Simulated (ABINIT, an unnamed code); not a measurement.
# YbP: heat capacity C_V against temperature, fitted and tested on a withheld row

System: YbP, 1 Yb and 1 P in the cell, space group Fm-3m. Cell as run: a = 3.925, b = 3.925, c = 3.925 Å, angles 60.0, 60.0, 60.0°, 2 atoms.

Method: DFT PBE, scalar-relativistic, plane waves, PseudoDojo norm-conserving, 4f in core pseudopotentials (ABINIT 10.8.3). Settings shared by all rows: cutoff 19 Ha, 8×8×8 k-mesh, nonlocal form Legendre, Gaussian occupations, smearing width 0.01 Ha, 4×4×4 q-mesh, DOS mesh 14×14×14. These meshes don't fix the electron-phonon coupling of YbP (Fm-3m): λ on the q mesh runs from 0.13 to 0.15 with the way of summing, weak coupling throughout. The base run prints -3.6 GPa, mostly the error of a finite basis; the relaxation, with a smoothed and higher cutoff, had brought the cell to rest. An error of this size shows a cutoff that is short for these files. λ is 0.13 by tetrahedra on the dense mesh and 0.11 by the unnamed code's sums without a broadening; neither is converged in the meshes. The cutoff lies under the value recommended for these files.

Harmonic thermodynamic functions per atom, summed over the density of states scaled to three modes an atom; melting is ignored.

Computed values, one withheld:

```tsv
temperature (K)	heat capacity C_V (J/mol-atom/K)
0	0.00
50	7.06
100	14.50
200	21.07
300	23.06
400	23.85
500	24.23
600	?
700	24.58
800	24.66
900	24.72
1000	24.76
```

What heat capacity C_V should the row at temperature = 600 K hold? Fit a suitable law to the other rows.

**Law.** At high temperature the harmonic heat capacity approaches 3R as C_V = 3R (1 − Θ²/20T² + b/T⁴), a parabola in 1/T², with Θ the second-moment Debye temperature. Only rows above 0.85 × 3R are used. In symbols, C_V = c0 + c1 w + c2 w², w = 10⁴/T², with heat capacity C_V in J/mol-atom/K.

**Fit.** Least squares on 7 rows gives c0 = 24.9426, c1 = -18.205 and c2 = 11.3533.

```tsv
temperature (K)	w	computed	fit	computed − fit
300	0.11111	23.06	23.060	0.000
400	0.0625	23.85	23.849	0.001
500	0.04	24.23	24.233	-0.003
700	0.020408	24.58	24.576	0.004
800	0.015625	24.66	24.661	-0.001
900	0.012346	24.72	24.720	0.000
1000	0.01	24.76	24.762	-0.002
```

The intercept, 24.94, stands against 3R = 24.94 J/(mol K). From the linear term, Θ = √(−20 × 10⁴ c1 / c0) = 382 K.

**Prediction.** At temperature = 600 K, w = 0.027778, so the law predicts 24.446 J/mol-atom/K. The computed value is 24.44 J/mol-atom/K, within one unit of its last digit of the prediction. The row lies between fitted rows, so this is an interpolation. The miss is of the size of the rounding of the printed values.

Wall times in the study that this comes from, which may hold more runs than are used here (ABINIT, PBE, YbP, 2 atoms, k-mesh 8×8×8, cutoff 19 Ha), on shared hosts:

| run | q-mesh | hardware | wall time |
| --- | --- | --- | --- |
| single point | – | 8 MPI ranks of Arm Neoverse V2 | 4.5 s |
| phonons by linear response | 4×4×4 | 8 MPI ranks of Arm Neoverse V2 | 13 min |
| phonon density of states | 4×4×4 | 1 thread of Arm Neoverse V2 | 0.68 s |

Each time is that of one step. Some steps read the files of earlier runs, which need not all be listed here.

[Host names and launcher messages were left out of these logs when they were recorded.]

[Logs are printed without paths, hosts, clocks, repeated set-up lines and the standing remarks that a program may print on its own settings, such as how far it seeks lower states.]

[Hosts, paths, dates, database ids (printed as entryN), source tags and the programs' standing remarks are cut or masked in the printed files.]
